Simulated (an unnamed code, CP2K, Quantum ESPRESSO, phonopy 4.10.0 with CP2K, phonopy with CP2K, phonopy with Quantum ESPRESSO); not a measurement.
# AlP (P6_3mc): converging finite-displacement phonons, part 3 of 3

Aim: how the phonons of AlP (P6_3mc) from displaced cells move with one setting.

Quantum ESPRESSO 7.5; DFT LDA, plane waves, GBRV ultrasoft pseudopotentials (first level; the others are named where they enter).

So far, highest optical zone-centre mode (no LO-TO term) (cm⁻¹): step 5 (from forces to phonons, Quantum ESPRESSO LDA (own cell)) 440; step 10 (from forces to phonons, shift 0.001 Å, LDA, phonopy 4.10.0 with CP2K) 500; step 13 (force constants by phonopy, shift 0.005 Å, LDA, phonopy 4.10.0 with CP2K) 500; step 16 (force constants by phonopy, shift 0.05 Å, LDA, phonopy 4.10.0 with CP2K) 499; step 19 (from forces to phonons, shift 0.1 Å, LDA, phonopy 4.10.0 with CP2K) 499.

### Step 21. Forces on displaced atoms, shift 0.2 Å

Level of this step: DFT LDA, Gaussian and plane waves, SZV-MOLOPT-SR-GTH basis, GTH pseudopotentials (CP2K).

forces.py reads:

```python
import os
import numpy as np
from ase.io import read, write
from ase.units import Rydberg
from ase.calculators.cp2k import CP2K
from glob import glob

INP = '''&FORCE_EVAL
 &DFT
  &XC
   &XC_FUNCTIONAL PADE
   &END
  &END
  &MGRID
   REL_CUTOFF 60
  &END
  &QS
   EPS_DEFAULT 1E-12
  &END
  &KPOINTS
   SCHEME MONKHORST-PACK 9 9 4
   GAMMA_CENTERED T
  &END
  &SCF
   EPS_SCF 2E-8
   SCF_GUESS ATOMIC
   ADDED_MOS 8
   &DIAGONALIZATION
   &END
   &MIXING
    METHOD BROYDEN_MIXING
    ALPHA 0.2
    NBUFFER 10
   &END
   &SMEAR
    METHOD FERMI_DIRAC
    ELECTRONIC_TEMPERATURE 300
   &END
  &END
 &END
&END'''

def calculator(label):
    return CP2K(command='mpirun -n 2 cp2k.psmp -s', label=label, xc=None, basis_set='SZV-MOLOPT-SR-GTH', basis_set_file='BASIS_MOLOPT',
                potential_file='GTH_POTENTIALS', pseudo_potential='GTH-PADE', cutoff=800 * Rydberg, max_scf=200,
                stress_tensor=False, print_level='MEDIUM', inp=INP)

forces = []
for name in sorted(glob('POSCAR-*')):
    atoms = read(name, format='vasp')
    atoms.calc = calculator(name.replace('POSCAR', 'disp'))
    forces.append(atoms.get_forces())
    print(name, 'energy', round(atoms.get_potential_energy(), 6), 'eV  largest force', round(float(abs(forces[-1]).max()), 5), 'eV/A', flush=True)
    atoms.calc.close()
np.save('forces.npy', np.array(forces))
```

POSCAR reads:

```
Al P 
 1.0000000000000000
     3.8335427703848604    0.0000000000000000    0.0000000000000000
    -1.9167713851924302    3.3199454256474632    0.0000000000000000
     0.0000000000000000    0.0000000000000000    6.2976334999999990
 Al  P  
   2   2
Direct
  0.3333333333333333  0.6666666666666666  0.0001726000000000
  0.6666666666666666  0.3333333333333333  0.5001726000000000
  0.3333333333333333  0.6666666666666666  0.3748274000000000
  0.6666666666666666  0.3333333333333333  0.8748274000000000
```

displace.py reads:

```python
import phonopy
from phonopy.interface.calculator import read_crystal_structure, write_supercells_with_displacements

cell, info = read_crystal_structure('POSCAR', interface_mode='vasp')
ph = phonopy.Phonopy(cell, supercell_matrix=[1, 1, 1], primitive_matrix='P')
ph.generate_displacements(distance=0.2)
write_supercells_with_displacements('vasp', ph.supercell, ph.supercells_with_displacements)
ph.save('phonopy_disp.yaml')
print(len(ph.supercells_with_displacements), 'displaced supercells of', len(ph.supercell), 'atoms')
```

Run with:

```
$ python displace.py
$ python forces.py
```

The log of the run:

```text
POSCAR-001 energy -474.058664 eV  largest force 3.23457 eV/A
POSCAR-002 energy -474.068663 eV  largest force 2.35394 eV/A
POSCAR-003 energy -474.072628 eV  largest force 2.30704 eV/A
POSCAR-004 energy -474.067994 eV  largest force 3.11663 eV/A
```

The largest force components lie between 2.3 and 3.2 eV/Å.

### Step 22. From forces to phonons, shift 0.2 Å

phonons.py reads:

```python
import numpy as np
import phonopy

ph = phonopy.load('phonopy_disp.yaml', produce_fc=False, is_nac=False)
f = np.load('forces.npy')
ph.forces = f - f.mean(axis=1, keepdims=True)
ph.produce_force_constants()
ph.symmetrize_force_constants()
ph.run_qpoints([[0, 0, 0]])
print('THz', np.round(ph.qpoints.frequencies[0], 3))
ph.set_irreps([0, 0, 0], degeneracy_tolerance=0.05)
ph.show_irreps()
```

Run with:

```
$ python phonons.py
```

The log of the run:

```text
THz [-0.     0.     0.     3.166  3.166 11.481 13.83  14.507 14.507 14.861
 14.861 14.957]

-------------------------------
  Irreducible representations
-------------------------------
q-point: [0. 0. 0.]
Point group: 6mm
Point group at q-point: 6mm

Original rotation matrices:

     1         2         3         4         5         6
 --------  --------  --------  --------  --------  --------
  1  0  0   1 -1  0   0 -1  0  -1  0  0  -1  1  0   0  1  0
  0  1  0   1  0  0   1 -1  0   0 -1  0  -1  0  0  -1  1  0
  0  0  1   0  0  1   0  0  1   0  0  1   0  0  1   0  0  1

     7         8         9        10        11        12
 --------  --------  --------  --------  --------  --------
[...]
Transformation matrix:

 1.000  0.000  0.000
 0.000  1.000  0.000
 0.000  0.000  1.000

Rotation matrices after transformation matrix:

     E        C6        C3        C2        C3        C6
 --------  --------  --------  --------  --------  --------
[...]
sgd       sgv       sgd       sgv       sgd       sgv
 --------  --------  --------  --------  --------  --------
[...]
1  0  0   1 -1  0   0 -1  0  -1  0  0  -1  1  0   0  1  0
  0  0  1   0  0  1   0  0  1   0  0  1   0  0  1   0  0  1

Character table:

  1 (  -0.000): Not found. Try adjusting tolerance value in IRREPS.
    ( 3,   0.0) ( 2,   0.0) ( 0,   0.0) ( 1, 180.0) ( 0,   0.0) ( 2,   0.0)
    ( 1,   0.0) ( 1,   0.0) ( 1,   0.0) ( 1,   0.0) ( 1,   0.0) ( 1,   0.0)

  4 (   3.166): E2
    ( 2,   0.0) ( 1, 180.0) ( 1, 180.0) ( 2,   0.0) ( 1, 180.0) ( 1, 180.0)
[...]
6 (  11.481): B1
[...]
7 (  13.830): B1
[...]
8 (  14.507): E2
[...]
10 (  14.861): E1
[...]
12 (  14.957): A1
    ( 1,   0.0) ( 1,   0.0) ( 1,   0.0) ( 1,   0.0) ( 1,   0.0) ( 1,   0.0)
    ( 1,   0.0) ( 1,   0.0) ( 1,   0.0) ( 1,   0.0) ( 1,   0.0) ( 1,   0.0)
```

The highest optical mode goes from 440 cm⁻¹ in the first run to 499 cm⁻¹ in the same cell.

### Step 23. Side by side: Quantum ESPRESSO LDA GBRV ultrasoft 40 (own cell) and CP2K LDA SZV-MOLOPT-SR-GTH 800, shift 0.2 A

Modes are paired by rank here, not by symmetry.

Numbers from this step:

* root-mean-square difference: 50.44 cm⁻¹
* largest difference: 60.85 cm⁻¹

Mode numbers are those of the first run; the acoustic modes at Γ are left out. Frequencies side by side, by row:

| q (reciprocal lattice) | mode | Quantum ESPRESSO LDA GBRV ultrasoft 40 (own cell) (cm⁻¹) | CP2K LDA SZV-MOLOPT-SR-GTH 800, shift 0.2 A (cm⁻¹) |
| --- | --- | --- | --- |
| 0 0 0 | 4 | 99.75 | 105.6 |
| 0 0 0 | 5 | 99.75 | 105.6 |
| 0 0 0 | 6 | 335.7 | 383 |
| 0 0 0 | 7 | 400.5 | 461.3 |
| 0 0 0 | 8 | 426.1 | 483.9 |
| 0 0 0 | 9 | 426.1 | 483.9 |
| 0 0 0 | 10 | 434.9 | 495.7 |
| 0 0 0 | 11 | 440.3 | 495.7 |
| 0 0 0 | 12 | 440.3 | 498.9 |

The largest difference on the solved modes is 60.9 cm⁻¹, 14 % of the first level's highest frequency, between 435 and 496 cm⁻¹ as paired by rank.

### Step 24. The ladder

Results are set side by side.

Optical modes at the zone centre, no LO-TO term. Levels:

| level | volume (Å³/atom) | highest (cm⁻¹) | median (cm⁻¹) | lowest optical (cm⁻¹) | imaginary modes |
| --- | --- | --- | --- | --- | --- |
| Quantum ESPRESSO LDA GBRV ultrasoft 40 (own cell) | 20.04 | 440.3 | 426.1 | 99.8 | 0 |
| CP2K LDA SZV-MOLOPT-SR-GTH 800, shift 0.02 A | 20.04 | 499.7 | 482.7 | 125.4 | 0 |
| CP2K LDA SZV-MOLOPT-SR-GTH 800, shift 0.001 A | 20.04 | 499.7 | 482.7 | 125.5 | 0 |
| CP2K LDA SZV-MOLOPT-SR-GTH 800, shift 0.005 A | 20.04 | 499.7 | 482.7 | 125.6 | 0 |
| CP2K LDA SZV-MOLOPT-SR-GTH 800, shift 0.05 A | 20.04 | 499.5 | 482.7 | 124.4 | 0 |
| CP2K LDA SZV-MOLOPT-SR-GTH 800, shift 0.1 A | 20.04 | 498.8 | 483 | 121 | 0 |
| CP2K LDA SZV-MOLOPT-SR-GTH 800, shift 0.2 A | 20.04 | 498.9 | 483.9 | 105.6 | 0 |

The highest mode spans 440.3 to 499.7 cm⁻¹ over the rows.

### Step 25. Summary of results

```json
{
  "space group after relaxation": "P6_3mc",
  "highest and lowest optical mode, Quantum ESPRESSO LDA GBRV ultrasoft 40 (own cell)": "440 and 100 cm⁻¹",
  "highest and lowest optical mode, CP2K LDA SZV-MOLOPT-SR-GTH 800, shift 0.02 A": "500 and 125 cm⁻¹",
  "highest and lowest optical mode, CP2K LDA SZV-MOLOPT-SR-GTH 800, shift 0.001 A": "500 and 126 cm⁻¹",
  "highest and lowest optical mode, CP2K LDA SZV-MOLOPT-SR-GTH 800, shift 0.005 A": "500 and 126 cm⁻¹",
  "highest and lowest optical mode, CP2K LDA SZV-MOLOPT-SR-GTH 800, shift 0.05 A": "500 and 124 cm⁻¹",
  "highest and lowest optical mode, CP2K LDA SZV-MOLOPT-SR-GTH 800, shift 0.1 A": "499 and 121 cm⁻¹",
  "highest and lowest optical mode, CP2K LDA SZV-MOLOPT-SR-GTH 800, shift 0.2 A": "499 and 106 cm⁻¹",
  "highest optical zone-centre mode (no LO-TO term) (first level)": "440.3 cm⁻¹"
}
```

What this shows: Beside shift 0.02 A, shift 0.001 A, shift 0.005 A and shift 0.05 A hold all modes within the tolerance of 4 cm⁻¹, while shift 0.2 A moves one by 19.8 cm⁻¹. Against the plane-wave reference shift 0.02 A misses by 12 % of its highest frequency (root mean square), an offset that the series doesn't resolve (program, basis, potentials). With Quantum ESPRESSO LDA the optical modes of AlP at the zone centre run from 100 to 440 cm⁻¹, so it is stable at Γ. Without the LO-TO term the highest polar mode is the transverse one. No row of the table has an imaginary mode at the zone centre; other wavevectors were not solved. All members share one cell. Only the limit of small shifts gives harmonic frequencies; anharmonic terms grow as the square of the shift, soonest in soft modes. Linewidths and thermal expansion are left out. The unnamed code's run uses PAW files made for PBE under another functional. The structure comes from a database and need not be the phase that is stable at ambient conditions.

[Host names and launcher messages were left out of these logs when they were recorded.]

[Logs are printed without paths, hosts, clocks, repeated set-up lines and the standing remarks that a program may print on its own settings, such as how far it seeks lower states.]

[Hosts, paths, dates, database ids (printed as entryN), source tags and the programs' standing remarks are cut or masked in the printed files.]
